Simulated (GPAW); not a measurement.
# S K ELNES/XANES of BaS3 (P-42_1m) from DFT, part 3 of 4

Aim: the near-edge shape at the S K edge of BaS3 (P-42_1m), and what the core hole does to it.

GPAW 26.7.0; X-ray absorption from dipole matrix elements to empty bands, plane-wave PAW LDA.

So far. Step 4 (Spectrum without a core hole, S atom 5): Main maxima below 24 eV (height): 1.4 eV (3.24), 3.6 eV (1.53), 9.0 eV (0.98), 15.3 eV (0.87) and 22.0 eV (0.84). 

### 6. Spectrum with FCH, S atom 3

The holes are 8.1 Å apart. In GPAW the data set carries the hole's charge, so charge=0 means a charged cell and charge=-1 a neutral one. The excited electron is left out and a uniform background balances the charge. After the field has converged, empty bands are computed with the density fixed and the dipole matrix elements are summed.

File xas.py:

```python
import numpy as np
from ase import Atoms
from ase.parallel import parprint, paropen
from gpaw import GPAW, PW, FermiDirac, Mixer, MixerDif, setup_paths
from gpaw.test import gen
setup_paths.insert(0, '.')
gen('S', name='fch1s', xcname='LDA', corehole=(1, 0, 1), write_xml=True)
from gpaw.mpi import world
world.barrier()

atoms = Atoms('Ba4S12',
    cell=[[6.95195505, 0, 4.21601149],
     [0, 6.95195505, 4.21601149],
     [0, -6.95195505, 4.21601149]],
    scaled_positions=[[0, 0, 0],
     [0, 0.5, 0.5],
     [0.5, 0, 0.5],
     [0.5, 0.5, 0],
     [0.17787913, 0.51240642, 0.83452729],
     [0.17787913, 0.01240642, 0.33452729],
     [0.32212087, 0.16547271, 0.98759358],
     [0.32212087, 0.66547271, 0.48759358],
     [0, 0.6442452, 0.1442452],
     [0, 0.1442452, 0.6442452],
     [0.5, 0.8557548, 0.8557548],
     [0.5, 0.3557548, 0.3557548],
     [0.82212087, 0.01240642, 0.69028555],
     [0.82212087, 0.51240642, 0.19028555],
     [0.67787913, 0.30971445, 0.48759358],
     [0.67787913, 0.80971445, 0.98759358]],
    pbc=True)
atoms.calc = calc = GPAW(legacy_gpaw=True, mode=PW(430), xc='LDA', setups={4: 'fch1s'},
    kpts={'size': (3, 3, 3), 'gamma': True}, occupations=FermiDirac(0.02),
    charge=0, mixer=Mixer(0.1, 5, 50), maxiter=150,
    convergence={'density': 0.0001}, txt='scf.txt')
energy = atoms.get_potential_energy() + calc.get_reference_energy()
ef = calc.get_fermi_level()
out = dict(energy=energy, fermi=ef, forces=atoms.get_forces().tolist())
parprint(f'all-electron energy {energy:.4f} eV, Fermi level {ef:.4f} eV')
ev = np.array([[calc.get_eigenvalues(k, s) for k in range(len(calc.get_ibz_k_points()))] for s in range(calc.get_number_of_spins())])
out['homo'], out['lumo'], out['counts'] = ev[ev < ef].max(), ev[ev > ef].min(), sorted(set((ev < ef).sum((0, 2)).tolist()))
out['filled'] = (ev[:, 0] < ef).sum(1).tolist()

from ase.units import Ha
from gpaw.xas import dipole_matrix_elements
nb = int(calc.get_number_of_electrons() / 2) + 244
top, nb = nb, nb + 8 + nb // 12
nscf = calc.fixed_density(kpts={'size': (4, 4, 4), 'gamma': True}, nbands=nb,
    convergence={'bands': top, 'eigenstates': 1e-5}, maxiter=60, txt='nscf.txt')
cell = atoms.cell.array
ops = [cell.T @ U.T @ np.linalg.inv(cell.T) for U in nscf.wfs.kd.symmetry.op_scc]
filled = [56]  # bands filled in the ground state, by spin
E = np.arange(-6, 34, 0.1)
fwhm = np.interp(E, [4, 25], [0.9, 3.5])
Y, X, zero, highest = 0, 0, 1e9, 1e9
for spin in range(nscf.get_number_of_spins()):
    wfs = nscf.wfs
    A = dipole_matrix_elements(wfs.setups[4])
    eps = np.zeros((wfs.kd.nibzkpts, nb))
    d = np.zeros((3, A.shape[1], wfs.kd.nibzkpts, nb), complex)
    for kpt in wfs.kpt_u:
        if kpt.s == spin and 4 in kpt.P_ani:
            eps[kpt.k] = kpt.eps_n * Ha
            d[:, :, kpt.k] = (kpt.weight * wfs.nspins / 2) ** 0.5 * np.inner(A, kpt.P_ani[4])
    world.sum(eps)
    world.sum(d)
    T = np.einsum('amkn,bmkn->abkn', d, d.conj()).real
    T = sum(np.einsum('ai,ijkn,bj->abkn', R, T, R) for R in ops) / len(ops)
    empty = np.ones_like(eps, bool) & (np.arange(nb) >= filled[spin])
    zero, highest = min(zero, eps[empty].min()), min(highest, eps[:, top - 1].min())
    lines = [(eps, T, empty)] if spin == 0 else lines + [(eps, T, empty)]
for eps, T, empty in lines:
    f = np.einsum('aakn->akn', T).reshape(3, -1)
    x = eps.ravel() - zero
    w = np.interp(x, E, fwhm) / 2.35482
    g = np.exp(-0.5 * ((E[:, None] - x) / w) ** 2) / (w * (2 * np.pi) ** 0.5)
    Y = Y + (f * empty.ravel()) @ g.T
    X = X + (f * ~empty.ravel()) @ g.T
out.update(E=E.round(2).tolist(), xas=Y.tolist(), xes=X.tolist(), zero=zero, valid=highest - zero, nk=len(eps), nb=nb)
for i in range(0, len(E), 10):
    parprint(f'{E[i]:7.2f}', *(f'{v:10.3e}' for v in Y[:, i]))
import json
with paropen('out.json', 'w') as f:
    json.dump(out, f)
```

Launch:

```bash
> OMP_NUM_THREADS=1 mpirun -n 4 gpaw python xas.py
```

Numbers of over 12 decimals in the logs are rounded to 6 here.

The program printed:

```text
Input parameters:
  convergence: {density: 0.0001}
  kpts: {gamma: True,
         size: (3, 3, 3)}
  maxiter: 150
  mixer: {backend: pulay,
          beta: 0.1,
          method: separate,
          nmaxold: 5,
          weight: 50}
  mode: {ecut: 430.0,
         name: pw}
  occupations: {fixmagmom: False,
                name: fermi-dirac,
                width: 0.02}
  setups: {4: fch1s}

Initialize ...

[... PAW data sets ...]

Reference energy: -1011841.071665  # eV

Spin-paired calculation

[... convergence settings ...]
Symmetries present (total): 1
  [... symmetry matrices ...]

27 k-points: 3 x 3 x 3 Monkhorst-Pack grid
14 k-points in the irreducible part of the Brillouin zone
       k-points in crystal coordinates                weights
   0:     0.00000000    0.00000000    0.00000000          1/27
   1:     0.00000000    0.00000000    0.33333333          2/27
   2:     0.00000000    0.33333333   -0.33333333          2/27
   3:     0.00000000    0.33333333    0.00000000          2/27
   4:     0.00000000    0.33333333    0.33333333          2/27
   5:     0.33333333   -0.33333333   -0.33333333          2/27
   6:     0.33333333   -0.33333333    0.00000000          2/27
   7:     0.33333333   -0.33333333    0.33333333          2/27
   8:     0.33333333    0.00000000   -0.33333333          2/27
   9:     0.33333333    0.00000000    0.00000000          2/27
          ...
  13:     0.33333333    0.33333333    0.33333333          2/27

Wave functions: Plane wave expansion
  Cutoff energy: 430.000 eV
  Number of coefficients (min, max): 8227, 8278
  Pulay-stress correction: 0.000000 eV/Ang^3 (de/decut=0.000000)
  Using FFTW library
  Wavefunction extrapolation:
    Improved wavefunction reuse through dual PAW basis

Occupation numbers: Fermi-Dirac:
  width: 0.0200  # eV

Eigensolver
   Davidson(niter=2)

Densities:
  Coarse grid: 40*40*40 grid
  Fine grid: 80*80*80 grid
  Total Charge: 1.000000

Density mixing:
  Method: separate
  Backend: pulay
  Linear mixing parameter: 0.1
  old densities: 5
  Width of damping distribution: 1.1
  Damping of long wavelength oscillations: 50

[... Hamiltonian set-up ...]
Number of atoms: 16
Number of atomic orbitals: 68
Number of bands in calculation: 68
Number of valence electrons: 112
Bands to converge: occupied

... initialized

Initializing position-dependent things.

Density initialized from atomic densities
Creating initial wave functions:
  68 bands from LCAO basis set

                   S  S

                          S
                 S
                     Ba
            S      S  S
             S
           Ba         S
             S
                 Ba
         S  S

           Ba

Atomic positions and initial magnetic moments

Positions:
   0 Ba     0.000000    0.000000    0.000000    ( 0.0000,  0.0000,  0.0000)
   1 Ba     0.000000    0.000000    4.216011    ( 0.0000,  0.0000,  0.0000)
   2 Ba     3.475978   -3.475978    4.216011    ( 0.0000,  0.0000,  0.0000)
   3 Ba     3.475978    3.475978    4.216011    ( 0.0000,  0.0000,  0.0000)
   4 S      1.236608   -2.239370    6.428628    ( 0.0000,  0.0000,  0.0000)
   5 S      1.236608   -2.239370    2.212617    ( 0.0000,  0.0000,  0.0000)
   6 S      2.239370   -5.715347    6.219406    ( 0.0000,  0.0000,  0.0000)
[...]
13 S      5.715347    2.239370    6.428628    ( 0.0000,  0.0000,  0.0000)
  14 S      4.712585   -1.236608    6.219406    ( 0.0000,  0.0000,  0.0000)
  15 S      4.712585   -1.236608   10.435418    ( 0.0000,  0.0000,  0.0000)

Unit cell:
           periodic     x           y           z      points  spacing
  1. axis:    yes    6.951955    0.000000    4.216011    40     0.1738
  2. axis:    yes    0.000000    6.951955    4.216011    40     0.1600
  3. axis:    yes    0.000000   -6.951955    4.216011    40     0.1600

  Lengths:   8.130463   8.130463   8.130463
  Angles:  117.530586  74.401835  74.401835

Effective grid spacing dv^(1/3) = 0.1853

iter:   1  -106.017102
iter:   2  -103.330085   -1.21  -1.02
iter:   3  -101.563649   -1.81  -1.10
iter:   4  -100.712722   -1.81  -1.22
iter:   5  -100.515846   -2.42  -1.41
iter:   6  -100.494175   -3.04  -1.74
iter:   7  -100.472077c  -3.22  -2.04
iter:   8  -100.470913c  -3.84  -2.42
iter:   9  -100.466938c  -4.39  -2.60
iter:  10  -100.466703c  -5.10  -2.88
iter:  11  -100.466492c  -5.17  -3.00
iter:  12  -100.466442c  -5.82  -3.27
iter:  13  -100.466395c  -6.47  -3.48
iter:  14  -100.466400c  -6.10  -3.67
iter:  15  -100.466385c  -6.87  -3.83
iter:  16  -100.466383c  -7.44c -4.06c

Converged after 16 iterations.

Dipole moment: (-0.137324, -23.477883, -0.027235) |e|*Ang

Energy contributions relative to reference atoms: (reference = -1011841.071665)

Kinetic:        +32.458577
Potential:      -46.883031
External:        +0.000000
XC:             -86.018968
Entropy (-ST):   -0.000001
Local:           -0.022960
SIC:             +0.000000
--------------------------
Free energy:   -100.466383
Extrapolated:  -100.466383

Showing only first 2 kpts
 Kpt  Band  Eigenvalues  Occupancy
  0    54      5.65836    2.00000
  0    55      5.82829    1.99997
  0    56      6.27629    0.00003
  0    57      7.09857    0.00000

  1    54      5.46016    2.00000
  1    55      5.56538    2.00000
  1    56      6.52675    0.00000
[...]
Fermi level: 6.05187

Gap: 0.448 eV
Transition (v -> c):
  (s=0, k=0, n=55, [0.00, 0.00, 0.00]) -> (s=0, k=0, n=56, [0.00, 0.00, 0.00])
No difference between direct/indirect transitions

Forces in eV/Ang:
  0 Ba   -0.09227    0.21956    0.19193
  1 Ba   -0.03291    0.01739   -0.12609
  2 Ba    0.01739   -0.03291   -0.12609
  3 Ba    0.21956   -0.09227    0.19193
  4 S     0.79338    0.79338   -0.95435
  5 S     0.09827    0.09827   -0.08677
  6 S    -0.13938    0.14059    0.11860
[...]
13 S     0.44706    0.44706    0.33159
 14 S     0.10441   -0.11346    0.11394
 15 S     0.14059   -0.13938    0.11860
Scalar-relativistic atomic LDA calculation for S (Sulfur, Z=16)
Core hole in 1s state (1s occupation: 1.0)
450 radial gridpoints.
|------------------------------------------------|
|------------------------------------------------|
[... the atom generator's iteration count ...]

Energy contributions:
-------------------------
Kinetic:     +307.027779
XC:           -20.036781
Potential:   -593.463960
-------------------------
Total:       -306.472962

state      eigenvalue         ekin         rmax
-----------------------------------------------
1s^1.0 :   -94.587655   125.271961        0.063
2s^2.0 :    -9.346963    20.537295        0.374
2p^6.0 :    -7.528664    20.376522        0.303
3s^2.0 :    -1.141348     3.532854        1.290
3p^4.0 :    -0.722112     2.839097        1.384
-----------------------------------------------
(units: Bohr and Hartree)

Generating PAW setup
Kinetic energy of the core from tauc = 289.375410
Cutoffs:
rc(s)=1.840
rc(p)=1.850
rc(d)=1.700
rc(vbar)=1.720
rc(comp)=1.430
rc(nct)=1.850

Kinetic energy of the core states: 288.605682
Charge: 1.0
Core electrons: 9.0
Valence electrons: 6.0
Pseudo-core charge: 0.024693
Shape function alpha=4.890
Pseudo-electron charge 6.344591
state    eigenvalue         norm
--------------------------------
3s(2) :    -1.141348     1.235204
*s    :    -0.141348
3p(4) :    -0.722112     0.962372
*p    :     0.277888
*d    :     0.000000
--------------------------------

Diagonalizing with gridspacing h=0.050

state   all-electron     PAW
-------------------------------
3s:      -1.141348    -1.142157
3p:      -0.722112    -0.722797
*d:                   -0.153507
*f:                   -0.016109
-------------------------------
all-electron energy -1011941.5380 eV, Fermi level 6.0519 eV
[...]
31.00  2.038e-06  2.038e-06  1.944e-06
  32.00  1.987e-06  1.987e-06  1.811e-06
  33.00  2.058e-06  2.054e-06  1.823e-06
```

It took 16 min on 4 MPI ranks of Arm Neoverse V2, shared host; peak memory 1 GiB; 64 min of CPU time.

The S K spectrum, S atom 3, full core hole (charged cell) (energy from the lowest empty level; intensity scaled to a mean of 1 over the first 20 eV; polarised curves are means over the symmetry-equivalent atoms):

| E (eV) | isotropic | ε ⊥ c | ε ∥ c |
| --- | --- | --- | --- |
| -2.0 | 0.00 | 0.00 | 0.00 |
| -1.5 | 0.00 | 0.00 | 0.00 |
| -1.0 | 0.03 | 0.04 | 0.01 |
| -0.5 | 0.63 | 0.81 | 0.27 |
| 0.0 | 2.78 | 3.57 | 1.19 |
| 0.5 | 2.43 | 3.10 | 1.10 |
| 1.0 | 0.75 | 0.73 | 0.80 |
| 1.5 | 0.81 | 0.45 | 1.54 |
| 2.0 | 0.63 | 0.38 | 1.12 |
| 2.5 | 0.43 | 0.37 | 0.56 |
| 3.0 | 0.48 | 0.54 | 0.38 |
| 3.5 | 0.85 | 0.84 | 0.87 |
| 4.0 | 1.36 | 1.21 | 1.68 |
| 4.5 | 1.59 | 1.42 | 1.92 |
| 5.0 | 1.43 | 1.38 | 1.54 |
| 5.5 | 1.18 | 1.17 | 1.19 |
| 6.0 | 0.93 | 0.89 | 1.02 |
| 6.5 | 0.85 | 0.81 | 0.95 |
| 7.0 | 0.88 | 0.87 | 0.90 |
| 7.5 | 0.95 | 0.96 | 0.92 |
| 8.0 | 0.98 | 1.02 | 0.89 |
| 8.5 | 0.95 | 1.03 | 0.80 |
| 9.0 | 0.92 | 1.00 | 0.75 |
| 9.5 | 0.89 | 0.94 | 0.78 |
| 10.0 | 0.87 | 0.88 | 0.85 |
| 10.5 | 0.88 | 0.86 | 0.92 |
| 11.0 | 0.89 | 0.85 | 0.98 |
| 11.5 | 0.89 | 0.84 | 0.99 |
| 12.0 | 0.88 | 0.84 | 0.95 |
| 12.5 | 0.86 | 0.85 | 0.89 |
| 13.0 | 0.86 | 0.87 | 0.83 |
| 13.5 | 0.85 | 0.89 | 0.79 |
| 14.0 | 0.85 | 0.89 | 0.77 |
| 14.5 | 0.85 | 0.88 | 0.79 |
| 15.0 | 0.88 | 0.88 | 0.86 |
| 15.5 | 0.92 | 0.90 | 0.96 |
| 16.0 | 0.97 | 0.93 | 1.05 |
| 16.5 | 1.03 | 0.98 | 1.11 |
| 17.0 | 1.07 | 1.03 | 1.14 |
| 17.5 | 1.09 | 1.07 | 1.13 |
| 18.0 | 1.09 | 1.09 | 1.09 |
| 18.5 | 1.07 | 1.09 | 1.04 |
| 19.0 | 1.04 | 1.06 | 0.99 |
| 19.5 | 1.00 | 1.03 | 0.93 |
| 20.0 | 0.95 | 0.99 | 0.88 |
| 20.5 | 0.91 | 0.95 | 0.84 |
| 21.0 | 0.87 | 0.91 | 0.81 |
| 21.5 | 0.84 | 0.87 | 0.79 |
| 22.0 | 0.81 | 0.83 | 0.79 |
| 22.5 | 0.79 | 0.79 | 0.79 |
| 23.0 | 0.78 | 0.76 | 0.80 |
| 23.5 | 0.76 | 0.74 | 0.81 |
| 24.0 | 0.76 | 0.73 | 0.83 |
| 24.5 | 0.77 | 0.73 | 0.85 |
| 25.0 | 0.78 | 0.74 | 0.87 |
| 25.5 | 0.81 | 0.76 | 0.90 |
| 26.0 | 0.84 | 0.80 | 0.93 |
| 26.5 | 0.87 | 0.83 | 0.95 |
| 27.0 | 0.90 | 0.87 | 0.97 |
| 27.5 | 0.92 | 0.90 | 0.98 |
| 28.0 | 0.93 | 0.91 | 0.97 |
| 28.5 | 0.93 | 0.91 | 0.96 |
| 29.0 | 0.91 | 0.90 | 0.93 |
| 29.5 | 0.88 | 0.88 | 0.89 |
| 30.0 | 0.85 | 0.85 | 0.85 |
| 30.5 | 0.81 | 0.82 | 0.80 |

Main maxima below 24 eV (height): 0.2 eV (3.19), 1.6 eV (0.82), 4.5 eV (1.59), 8.0 eV (0.98) and 17.8 eV (1.09). 

The hole costs E(hole) − E(ground) = 2467.49 eV, and the lowest empty level of the hole cell on the spectrum's mesh lies at 6.28 eV, which puts the zero at 2473.76 eV. One term is added: -16.82 eV, since the hole is spin-paired here and a spin-polarised one costs that much less in the free atom (computed apart). The photon energy is then 2456.94 eV. The functional and the charged cell's background leave an error in such absolute values: in the free atom LDA prices this hole 9.1 eV below PBE (computed apart), and PBE is itself good to a few eV.

### 7. Spectrum with FCH, S atom 5

The holes are 8.1 Å apart. The excited electron is left out and a uniform background balances the charge. After the field has converged, empty bands are computed with the density fixed and the dipole matrix elements are summed.

Changes to xas.py since step 6:

```diff
@@ -31,3 +31,3 @@
     pbc=True)
-atoms.calc = calc = GPAW(legacy_gpaw=True, mode=PW(430), xc='LDA', setups={4: 'fch1s'},
+atoms.calc = calc = GPAW(legacy_gpaw=True, mode=PW(430), xc='LDA', setups={8: 'fch1s'},
     kpts={'size': (3, 3, 3), 'gamma': True}, occupations=FermiDirac(0.02),
@@ -57,3 +57,3 @@
     wfs = nscf.wfs
-    A = dipole_matrix_elements(wfs.setups[4])
+    A = dipole_matrix_elements(wfs.setups[8])
     eps = np.zeros((wfs.kd.nibzkpts, nb))
@@ -61,5 +61,5 @@
     for kpt in wfs.kpt_u:
-        if kpt.s == spin and 4 in kpt.P_ani:
+        if kpt.s == spin and 8 in kpt.P_ani:
             eps[kpt.k] = kpt.eps_n * Ha
-            d[:, :, kpt.k] = (kpt.weight * wfs.nspins / 2) ** 0.5 * np.inner(A, kpt.P_ani[4])
+            d[:, :, kpt.k] = (kpt.weight * wfs.nspins / 2) ** 0.5 * np.inner(A, kpt.P_ani[8])
     world.sum(eps)
```

The program printed:

```text
Input parameters:
  convergence: {density: 0.0001}
  kpts: {gamma: True,
         size: (3, 3, 3)}
  maxiter: 150
  mixer: {backend: pulay,
          beta: 0.1,
          method: separate,
          nmaxold: 5,
          weight: 50}
  mode: {ecut: 430.0,
         name: pw}
  occupations: {fixmagmom: False,
                name: fermi-dirac,
                width: 0.02}
  setups: {8: fch1s}

Initialize ...

[...]
*p    :     0.277888
*d    :     0.000000
--------------------------------

Diagonalizing with gridspacing h=0.050

state   all-electron     PAW
-------------------------------
3s:      -1.141348    -1.142157
3p:      -0.722112    -0.722797
*d:                   -0.153507
*f:                   -0.016109
-------------------------------
all-electron energy -1011939.8868 eV, Fermi level 5.8828 eV
[...]
32.00  1.914e-06  1.915e-06  1.938e-06
  33.00  1.769e-06  1.771e-06  1.848e-06
[key lines of the parts left out:]
Converged after 18 iterations.
Dipole moment: (-0.000000, -23.377624, 0.104785) |e|*Ang
Free energy:    -98.815504
Fermi level: 5.88280
```

It took 15 min on 4 MPI ranks; peak memory 1 GiB.

The S K spectrum, S atom 5, full core hole (charged cell) (energy from the lowest empty level; intensity scaled to a mean of 1 over the first 20 eV; polarised curves are means over the symmetry-equivalent atoms):

| E (eV) | isotropic | ε ⊥ c | ε ∥ c |
| --- | --- | --- | --- |
| -2.0 | 0.00 | 0.00 | 0.00 |
| -1.5 | 0.00 | 0.00 | 0.00 |
| -1.0 | 0.02 | 0.00 | 0.06 |
| -0.5 | 0.46 | 0.04 | 1.31 |
| 0.0 | 2.27 | 0.51 | 5.80 |
| 0.5 | 4.07 | 3.18 | 5.85 |
| 1.0 | 4.43 | 5.85 | 1.60 |
| 1.5 | 1.92 | 2.62 | 0.53 |
| 2.0 | 0.63 | 0.64 | 0.61 |
| 2.5 | 0.60 | 0.70 | 0.39 |
| 3.0 | 0.52 | 0.64 | 0.28 |
| 3.5 | 0.61 | 0.69 | 0.44 |
| 4.0 | 1.01 | 1.14 | 0.74 |
| 4.5 | 1.02 | 1.09 | 0.87 |
| 5.0 | 0.76 | 0.78 | 0.72 |
| 5.5 | 0.53 | 0.56 | 0.48 |
| 6.0 | 0.45 | 0.48 | 0.39 |
| 6.5 | 0.48 | 0.48 | 0.48 |
| 7.0 | 0.55 | 0.50 | 0.66 |
| 7.5 | 0.64 | 0.54 | 0.84 |
| 8.0 | 0.74 | 0.62 | 0.98 |
| 8.5 | 0.88 | 0.77 | 1.08 |
| 9.0 | 1.00 | 0.92 | 1.16 |
| 9.5 | 1.03 | 0.96 | 1.16 |
| 10.0 | 0.94 | 0.88 | 1.06 |
| 10.5 | 0.83 | 0.79 | 0.90 |
| 11.0 | 0.76 | 0.75 | 0.76 |
| 11.5 | 0.73 | 0.77 | 0.67 |
| 12.0 | 0.74 | 0.80 | 0.61 |
| 12.5 | 0.76 | 0.85 | 0.60 |
| 13.0 | 0.79 | 0.88 | 0.61 |
| 13.5 | 0.82 | 0.90 | 0.65 |
| 14.0 | 0.84 | 0.91 | 0.71 |
| 14.5 | 0.87 | 0.91 | 0.78 |
| 15.0 | 0.90 | 0.92 | 0.86 |
| 15.5 | 0.92 | 0.92 | 0.91 |
| 16.0 | 0.91 | 0.90 | 0.93 |
| 16.5 | 0.88 | 0.87 | 0.92 |
| 17.0 | 0.85 | 0.82 | 0.90 |
| 17.5 | 0.82 | 0.79 | 0.88 |
| 18.0 | 0.80 | 0.77 | 0.86 |
| 18.5 | 0.79 | 0.76 | 0.85 |
| 19.0 | 0.79 | 0.77 | 0.84 |
| 19.5 | 0.79 | 0.78 | 0.81 |
| 20.0 | 0.80 | 0.80 | 0.80 |
| 20.5 | 0.81 | 0.82 | 0.79 |
| 21.0 | 0.83 | 0.85 | 0.79 |
| 21.5 | 0.85 | 0.87 | 0.81 |
| 22.0 | 0.86 | 0.88 | 0.83 |
| 22.5 | 0.87 | 0.88 | 0.84 |
| 23.0 | 0.86 | 0.86 | 0.84 |
| 23.5 | 0.83 | 0.83 | 0.83 |
| 24.0 | 0.80 | 0.80 | 0.81 |
| 24.5 | 0.77 | 0.76 | 0.78 |
| 25.0 | 0.74 | 0.73 | 0.75 |
| 25.5 | 0.72 | 0.72 | 0.73 |
| 26.0 | 0.72 | 0.71 | 0.73 |
| 26.5 | 0.73 | 0.72 | 0.74 |
| 27.0 | 0.74 | 0.74 | 0.75 |
| 27.5 | 0.76 | 0.76 | 0.77 |
| 28.0 | 0.78 | 0.78 | 0.79 |
| 28.5 | 0.79 | 0.79 | 0.79 |
| 29.0 | 0.80 | 0.80 | 0.79 |
| 29.5 | 0.79 | 0.80 | 0.78 |
| 30.0 | 0.78 | 0.78 | 0.77 |
| 30.5 | 0.76 | 0.76 | 0.74 |

Main maxima below 24 eV (height): 0.8 eV (4.63), 4.2 eV (1.07), 9.4 eV (1.03) and 15.7 eV (0.92). 

The hole costs E(hole) − E(ground) = 2469.14 eV, and the lowest empty level of the hole cell on the spectrum's mesh lies at 5.94 eV, which puts the zero at 2475.08 eV. With the free-atom term of -16.82 eV for this edge, the photon energy is 2458.26 eV.

(Part 3 of 4 ends here.)

[Banner, clock and machine lines of the logs are left out without a mark of their own.]

[Logs are printed without paths, hosts, clocks, repeated set-up lines and the standing remarks that a program may print on its own settings, such as how far it seeks lower states.]

[Hosts, paths, dates, database ids (printed as entryN), source tags and the programs' standing remarks are cut or masked in the printed files.]

[Lists of maxima count a maximum above −3 eV only where it reaches 4 % of the highest in the window and stands out from its surroundings by 2 % of it (1.5 % where it reaches 55 %); shoulders and weaker maxima are passed over, and of the rest the first, up to two pre-edge ones and the few strongest are named.]
